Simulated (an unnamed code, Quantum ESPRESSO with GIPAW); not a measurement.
# Shieldings and field gradients in MgF2 (Sellaite)

What would the 19F NMR spectrum of MgF2 (Sellaite) look like, and which site gives which line?

Solid-state NMR of this phase has given these values. 19F isotropic shift -197.3 ppm, 25Mg quadrupolar coupling 3.51 MHz and 25Mg asymmetry η_Q 0.32, in “NMR parameters in alkali, alkaline earth and rare earth fluorides from first principle calculations” (2011; arXiv:1105.1645). Shifts are on the scales named with the reference lines below. Signs of C_Q are not measured. The 25Mg shift is -4 ppm against aqueous Mg2+, in “NMR parameters in alkali, alkaline earth and rare earth fluorides from first principle calculations” (2011; arXiv:1105.1645).

Method: DFT, PBE, plane-wave PAW (pslibrary 1.0.0 recipes), scalar-relativistic, GIPAW; a patched development version of the program, in Quantum ESPRESSO with GIPAW 8.0dev (patched build).

## Step 1: Starting point

It takes space group P4_2/mnm (No. 136, tetragonal). Conventional cell: a = 4.625 Å, b = 4.625 Å, c = 3.052 Å, α = 90.00°, β = 90.00°, γ = 90.00°. Nearest to Mg lie 6 F at 1.98 to 2.00 Å. F has 3 Mg at 1.98 to 2.00 Å nearest. Farther neighbours and most contacts between anions are not listed.

The cell is an entry of the Crystallography Open Database.

## Step 2: Ground state

The shielding is a linear response of the occupied states, which this run provides. It is converged far beyond what an energy needs, since the response uses the wavefunctions themselves. No empty states are asked for: the response is solved without them. The mesh has a spacing of 0.35 Å⁻¹ at most. The PAW files were made with ld1.x from the pslibrary 1.0.0 recipes, with GIPAW reconstruction switched on (the recipe of F slightly mended, as the packaged one fails to give a sound file).

File scf.in:

```
&control
  calculation = 'scf'
  prefix = 'x'
  outdir = './tmp/'
  pseudo_dir = './'
/
&system
  ibrav = 0
  nat = 6
  ntyp = 2
  ecutwfc = 65
  ecutrho = 390
  nbnd = 24
/
&electrons
  conv_thr = 1.0d-10
  mixing_beta = 0.7
  electron_maxstep = 100
/
ATOMIC_SPECIES
  Mg 24.305 Mg.pbe-spnl-kjpaw_psl.1.0.0-gipaw.UPF
  F 18.998 F.pbe-n-kjpaw_psl.1.0.0-gipaw.UPF
CELL_PARAMETERS angstrom
  4.62500000 0.00000000 0.00000000
  0.00000000 4.62500000 0.00000000
  0.00000000 0.00000000 3.05200000
ATOMIC_POSITIONS crystal
  Mg 0.50000000 0.50000000 0.50000000
  Mg 0.00000000 0.00000000 0.00000000
  F 0.80300000 0.19700000 0.50000000
  F 0.69700000 0.69700000 0.00000000
  F 0.19700000 0.80300000 0.50000000
  F 0.30300000 0.30300000 0.00000000
K_POINTS automatic
  4 4 6 1 1 1
```

Command:

```sh
mpirun -np 4 pw.x -nk 4 -in scf.in > scf.out
```

Log:

```text
using ibrav=0 with symmetry is DISCOURAGED, use correct ibrav instead

     bravais-lattice index     =            0
     lattice parameter (alat)  =       8.7400  a.u.
     unit-cell volume          =     440.5595 (a.u.)^3
     number of atoms/cell      =            6
     number of atomic types    =            2
     number of electrons       =        48.00
     number of Kohn-Sham states=           24
     kinetic-energy cutoff     =      65.0000  Ry
     charge density cutoff     =     390.0000  Ry
     scf convergence threshold =      1.0E-10
     mixing beta               =       0.7000
     number of iterations used =            8  plain     mixing
     Exchange-correlation= SLA-PW-PBX-PBC
                           (   1   4   3   4   0   0   0)
[...]
Mg               10.00    24.30500     Mg( 1.00)
     F                 7.00    18.99800     F ( 1.00)

     16 Sym. Ops., with inversion, found ( 8 have fractional translation)
[...]
number of k points=     9
[...]
Dense  grid:    57213 G-vectors     FFT dimensions: (  60,  60,  40)

     Smooth grid:    31241 G-vectors     FFT dimensions: (  48,  48,  30)

     Check: negative core charge=   -0.000017

     Initial potential from superposition of free atoms

     starting charge      47.9982, renormalised to      48.0000
     Starting wfcs are   26 randomized atomic wfcs

     Self-consistent Calculation

     iteration #  1     ecut=    65.00 Ry     beta= 0.70
     Davidson diagonalization with overlap
     ethr =  1.00E-02,  avg # of iterations =  2.0

     total energy              =    -520.84382831 Ry
     estimated scf accuracy    <       0.70883923 Ry

     iteration #  2     ecut=    65.00 Ry     beta= 0.70
     Davidson diagonalization with overlap
     ethr =  1.48E-03,  avg # of iterations =  4.0

     total energy              =    -521.07414818 Ry
     estimated scf accuracy    <       0.55816681 Ry

     iteration #  3     ecut=    65.00 Ry     beta= 0.70
     Davidson diagonalization with overlap
     ethr =  1.16E-03,  avg # of iterations =  2.0

     total energy              =    -521.17673665 Ry
     estimated scf accuracy    <       0.00325449 Ry

[...]
total energy              =    -521.17965741 Ry
[...]
iteration #  9     ecut=    65.00 Ry     beta= 0.70
     Davidson diagonalization with overlap
     ethr =  4.10E-10,  avg # of iterations =  2.0

     total energy              =    -521.17965745 Ry
     estimated scf accuracy    <          2.2E-10 Ry

     iteration # 10     ecut=    65.00 Ry     beta= 0.70
     Davidson diagonalization with overlap
     ethr =  4.63E-13,  avg # of iterations =  6.3

     End of self-consistent calculation
     [one-electron energies left out]

!    total energy              =    -521.17965745 Ry
     total all-electron energy =     -1601.371082 Ry
     estimated scf accuracy    <          9.1E-11 Ry

     The total energy is the sum of the following terms:
     one-electron contribution =    -281.24162486 Ry
     hartree contribution      =     158.67345149 Ry
     xc contribution           =     -74.14537896 Ry
     ewald contribution        =    -249.86340589 Ry
     one-center paw contrib.   =     -74.60269923 Ry

     convergence has been achieved in  10 iterations
[...]
JOB DONE.
```

It converged in 10 cycles to an estimated accuracy of 9e-11 Ry, on 9 irreducible k-points.

## Step 3: Shieldings

The job finds the current that a weak uniform field induces (applied as a long wave, q_gipaw) and the field that this current makes at each nucleus. On atoms with p or d valence electrons much of the paramagnetic part arises close to the nucleus, where the PAW partial waves rebuild the true states. pawproj makes the reconstruction use the PAW data sets' own projectors.

File nmr.in:

```
&inputgipaw
  job = 'nmr'
  prefix = 'x'
  tmp_dir = './tmp/'
  restart_mode = 'from_scratch'
  verbosity = 'low'
  q_gipaw = 0.01
  spline_ps = .true.
  conv_threshold = 1.0d-11
  use_nmr_macroscopic_shape = .false.
  pawproj(1) = .true.
  pawproj(2) = .true.
/
```

Command:

```sh
mpirun -np 4 gipaw.x -in nmr.in > nmr.out
```

Log:

```text
[banner, memory and clock lines left out]
[a note of our patched build left out]

     Parallelizing q-star over 1 images

     IMPORTANT: XC functional enforced from input :
     Exchange-correlation= PBE
                           (   1   4   3   4   0   0   0)
     Any further DFT definition will be discarded
     Please, verify this is what you really want

     Check: negative core charge=   -0.000017
[...]
alpha_pv=    141.4550 eV

     spline_ps is .false., expect some extrapolation errors

     q-space interpolation up to    78.00 Rydberg

     GIPAW job: nmr
     NMR macroscopic correction: no
[...]
Computing the magnetic susceptibility     isolve=0    ethr=  0.1000E-10
     Starting from scratch
     k-point #    1 of     9      pool #  1
[...]
End of magnetic susceptibility calculation

     f-sum rule (1st term):
           -35.2182          0.0000          0.0000
             0.0000        -35.2182          0.0000
             0.0000          0.0000        -35.2302

     f-sum rule (2nd term):
            -1.7024          0.0000          0.0000
             0.0000         -1.7024          0.0000
             0.0000          0.0000         -1.6903

     f-sum rule (should be   -36.9169):
           -36.9206          0.0000          0.0000
             0.0000        -36.9206          0.0000
             0.0000          0.0000        -36.9205

[... susceptibilities left out ...]
     Contributions to the NMR chemical shifts: -------------------------------

     Macroscopic shape contribution in ppm:                    0.00
             0.0000          0.0000          0.0000
             0.0000          0.0000          0.0000
             0.0000          0.0000          0.0000

     Core contribution in ppm:

     Atom  1  Mg  pos: (  0.500000  0.500000  0.329946)  core sigma:         412.82
     Atom  2  Mg  pos: (  0.000000  0.000000  0.000000)  core sigma:         412.82
     Atom  3  F   pos: (  0.803000  0.197000  0.329946)  core sigma:         306.42
     Atom  4  F   pos: (  0.697000  0.697000  0.000000)  core sigma:         306.42
     Atom  5  F   pos: (  0.197000  0.803000  0.329946)  core sigma:         306.42
     Atom  6  F   pos: (  0.303000  0.303000  0.000000)  core sigma:         306.42

     Bare contribution in ppm:

     Atom  1  Mg  pos: (  0.500000  0.500000  0.329946)  bare sigma:          94.44
[...]
Atom  2  Mg  pos: (  0.000000  0.000000  0.000000)  bare sigma:          94.44
[...]
Atom  3  F   pos: (  0.803000  0.197000  0.329946)  bare sigma:         101.35
[...]
Atom  4  F   pos: (  0.697000  0.697000  0.000000)  bare sigma:         101.35
[...]
Atom  5  F   pos: (  0.197000  0.803000  0.329946)  bare sigma:         101.35
[...]
Atom  6  F   pos: (  0.303000  0.303000  0.000000)  bare sigma:         101.35
[...]
Diamagnetic contribution in ppm:

     Atom  1  Mg  pos: (  0.500000  0.500000  0.329946)  dia sigma:         169.93
[...]
Atom  2  Mg  pos: (  0.000000  0.000000  0.000000)  dia sigma:         169.93
[...]
Atom  3  F   pos: (  0.803000  0.197000  0.329946)  dia sigma:          43.53
[...]
Atom  4  F   pos: (  0.697000  0.697000  0.000000)  dia sigma:          43.53
[...]
Atom  5  F   pos: (  0.197000  0.803000  0.329946)  dia sigma:          43.53
[...]
Atom  6  F   pos: (  0.303000  0.303000  0.000000)  dia sigma:          43.53
[...]
Paramagnetic contribution in ppm:

     Atom  1  Mg  pos: (  0.500000  0.500000  0.329946)  para sigma:         248.29
[...]
Atom  2  Mg  pos: (  0.000000  0.000000  0.000000)  para sigma:         248.29
[...]
Atom  3  F   pos: (  0.803000  0.197000  0.329946)  para sigma:         203.01
[...]
Atom  4  F   pos: (  0.697000  0.697000  0.000000)  para sigma:         203.01
[...]
Atom  5  F   pos: (  0.197000  0.803000  0.329946)  para sigma:         203.01
[...]
Atom  6  F   pos: (  0.303000  0.303000  0.000000)  para sigma:         203.01
[...]
Paramagnetic US occ-occ contribution in ppm:

     Atom  1  Mg  pos: (  0.500000  0.500000  0.329946)  para_oo sigma:          -1.89
[...]
Atom  2  Mg  pos: (  0.000000  0.000000  0.000000)  para_oo sigma:          -1.89
[...]
Atom  3  F   pos: (  0.803000  0.197000  0.329946)  para_oo sigma:          -2.56
[...]
Atom  4  F   pos: (  0.697000  0.697000  0.000000)  para_oo sigma:          -2.56
[...]
Atom  5  F   pos: (  0.197000  0.803000  0.329946)  para_oo sigma:          -2.56
[...]
Atom  6  F   pos: (  0.303000  0.303000  0.000000)  para_oo sigma:          -2.56
[...]
Paramagnetic US L_R Q_R contribution in ppm:

     Atom  1  Mg  pos: (  0.500000  0.500000  0.329946)  para_lq sigma:        -361.37
[...]
Atom  2  Mg  pos: (  0.000000  0.000000  0.000000)  para_lq sigma:        -361.37
[...]
Atom  3  F   pos: (  0.803000  0.197000  0.329946)  para_lq sigma:        -296.81
[...]
Atom  4  F   pos: (  0.697000  0.697000  0.000000)  para_lq sigma:        -296.81
[...]
Atom  5  F   pos: (  0.197000  0.803000  0.329946)  para_lq sigma:        -296.81
[...]
Atom  6  F   pos: (  0.303000  0.303000  0.000000)  para_lq sigma:        -296.81
[...]
Total NMR chemical shifts in ppm: ---------------------------------------
     (adopting the Simpson convention for anisotropy and asymmetry)-----------

     Atom  1  Mg  pos: (  0.500000  0.500000  0.329946)  Total sigma:         562.21
           559.0036         -4.3573         -0.0000
            -4.3573        559.0036         -0.0000
             0.0000         -0.0000        568.6351

     Mg      1    anisotropy:    -11.35    eta:    0.6969
[...]
Atom  2  Mg  pos: (  0.000000  0.000000  0.000000)  Total sigma:         562.21
[... its tensor is left out ...]
     Atom  3  F   pos: (  0.803000  0.197000  0.329946)  Total sigma:         354.93
           355.6726        -18.6288         -0.0000
           -18.6288        355.6726         -0.0000
            -0.0000         -0.0000        353.4564

     F       3    anisotropy:     29.05    eta:    0.8474
[...]
Atom  4  F   pos: (  0.697000  0.697000  0.000000)  Total sigma:         354.93
[... its tensor is left out ...]
     Atom  5  F   pos: (  0.197000  0.803000  0.329946)  Total sigma:         354.93
[... its tensor is left out ...]
     Atom  6  F   pos: (  0.303000  0.303000  0.000000)  Total sigma:         354.93
[... its tensor is left out ...]
```

The f-sum rule is met to 0.0037 of 36.9 (0.01 %). Converged shieldings require that this miss be small, but a small miss does not prove them.

From the symmetric part of each tensor, with principal values σ11 ≤ σ22 ≤ σ33: σ_iso is their mean, the span is σ33 − σ11 and the skew 3(σ_iso − σ22)/span. (gipaw.x prints an anisotropy in another convention.)

```csv
site,atom no.,atoms in cell,σ_iso (ppm),span (ppm),skew
Mg,1,2,562.2,14.0,-0.25
F,3,4,354.9,37.3,0.12
```

The macroscopic shape term is switched off. For a spherical sample the valence susceptibility of this run would add about 9 ppm to every site, a rough estimate, since the susceptibility converges slowly and lacks part of the PAW terms. Differences within the crystal don't depend on it, but shieldings of different compounds can't be compared to better than a few ppm without it.

In this run the largest span is that of F (site symmetry m2m), with principal values 337.0, 353.5 and 374.3 ppm.

How the isotropic values are made up (ppm). The core part is that of the free atom's core; bare is the current of the smooth valence states; the last two are what the PAW spheres add to the diamagnetic and the paramagnetic current:

```
site   core   bare  reconstruction, dia  reconstruction, para
  Mg  412.8   94.4                169.9                -115.0
   F  306.4  101.3                 43.5                 -96.4
```

## Step 4: Electric field gradients

25Mg has a quadrupole moment, which couples to the field gradient and broadens the lines. The gradient is a property of the ground-state density and needs no response; it is taken from a second code that counts the whole PAW charge. C_Q = eQV_zz/h, with Q = 0.1994 barn for 25Mg.

This step: DFT, PBE, plane-wave PAW, default files (PAW set soft_2), scalar-relativistic, field gradients (unnamed code), on the same atoms.

File input.yaml:

```yaml
crystal:
  lattice:
    - [4.625, 0.0, 0.0]
    - [0.0, 4.625, 0.0]
    - [0.0, 0.0, 3.052]
  atoms:
    - { symbol: Mg, position: [0.5, 0.5, 0.5] }
    - { symbol: Mg, position: [0.0, 0.0, 0.0] }
    - { symbol: F, position: [0.803, 0.197, 0.5] }
    - { symbol: F, position: [0.697, 0.697, 0.0] }
    - { symbol: F, position: [0.197, 0.803, 0.5] }
    - { symbol: F, position: [0.303, 0.303, 0.0] }
kpoints:
  mp_grid: { grid: [4, 4, 6] }
scf:
  occupations: { method: fixed }
hamiltonian:
  xc: pbe
  pseudopotentials: { kind: paw, frozen_core: stored }
output:
  forces: false
  stress: false
  efg: { quadrupole_moments_barn: { Mg: 0.1994 } }
  write_density: true
  write_potential: true
  elf: true
  volumetric_format: npy
```

Command:

```sh
dft run input.yaml --threads 4 --pin off --max-ram 8192MiB --backend cpu --events-out ev --progress --plain --runs-dir out
```

Log:

```text
[... set-up, SCF cycles and energies left out ...]
--- PAW observables at the nuclei: V_zz in 10²¹ V/m², potentials from the cell's mean, atoms counted from 1 ---
  atom   1  Mg V_zz =    +0.754568   η = 0.2691   by run symmetry: allowed   C_q = +3.6381 MHz
  atom   2  Mg V_zz =    +0.754568   η = 0.2691   by run symmetry: allowed   C_q = +3.6381 MHz
  atom   3  F  V_zz =    -5.018514   η = 0.3426   by run symmetry: allowed
  atom   4  F  V_zz =    -5.018514   η = 0.3426   by run symmetry: allowed
  atom   5  F  V_zz =    -5.018514   η = 0.3426   by run symmetry: allowed
  atom   6  F  V_zz =    -5.018514   η = 0.3426   by run symmetry: allowed
--- Band table (eV; the first three rows and the last of 24) ---
  k-point 0: bands = ["-68.3833", "-68.3824", "-35.1628", "-35.1628", "-35.1357", "-35.1357", "-35.1318", "-35.1283", "-18.2965", "-17.4676", "-17.4676", "-17.4060", "-1.6175", "-0.0523", "0.3629", "0.3629", "0.5502", "0.5775", "1.2215", "1.2215", "1.7170", "2.1202", "2.1202", "2.4396", "9.5742", "14.7311", "14.7311", "16.2111", "16.9097", "18.2762"]
  k-point 1: bands = ["-68.3827", "-68.3819", "-35.1597", "-35.1597", "-35.1428", "-35.1397", "-35.1355", "-35.1355", "-18.1954", "-17.4529", "-17.4529", "-17.4183", "-1.4454", "0.1322", "0.3036", "0.4424", "0.4424", "0.4774", "0.9984", "0.9984", "1.2334", "2.0290", "2.0290", "2.3048", "10.3702", "15.3341", "15.3341", "16.5084", "16.9662", "18.1752"]
  k-point 2: bands = ["-68.3814", "-68.3809", "-35.1644", "-35.1627", "-35.1531", "-35.1531", "-35.1355", "-35.1355", "-17.9450", "-17.4893", "-17.4231", "-17.4231", "-1.0125", "-0.0750", "0.0705", "0.3982", "0.3982", "0.4529", "0.6320", "0.8512", "0.8512", "1.7869", "1.7869", "1.9039", "12.1960", "16.0854", "16.6421", "16.6421", "17.2193", "18.1822"]
  k-point 23: bands = ["-68.3806", "-68.3806", "-35.1746", "-35.1746", "-35.1495", "-35.1495", "-35.1361", "-35.1361", "-17.6210", "-17.6210", "-17.4512", "-17.4512", "-1.2993", "-1.2993", "-0.5718", "-0.5718", "0.9832", "0.9832", "1.0541", "1.0541", "1.8323", "1.8323", "1.9617", "1.9617", "15.7851", "15.7851", "15.7921", "15.7921", "17.0841", "17.0841"]

[the lines on potentials at the nuclei are left out]
```

The job ended after 0.64 s (4 threads; peak memory 0.33 GiB; 2.1 s of CPU time).

Among nuclei of half-integer spin the second-order effect is largest for 25Mg on Mg (spin 5/2, C_Q 3.64 MHz): at 9.4 T it moves the centre of gravity of the MAS line by -135 ppm from δ_iso, and by a quarter of that at twice the field, by δ_Q = −(3/40)(C_Q/ν0)²(1 + η²/3)[I(I+1) − 3/4]/[I²(2I−1)²] × 10⁶ ppm with ν0 = 24.5 MHz.

(Part 1 of 2 ends here.)

[Banner, clock, file and message-heading lines were taken out of the pw.x and gipaw.x logs.]

[Logs are printed without paths, hosts, clocks, repeated set-up lines and the standing remarks that a program may print on its own settings, such as how far it seeks lower states.]

[Hosts, paths, dates, database ids (printed as entryN), source tags and the programs' standing remarks are cut or masked in the printed files.]

[Where no reference line passes its bar on scatter, no shift is given, so a measured shift of this compound may stand uncompared.]
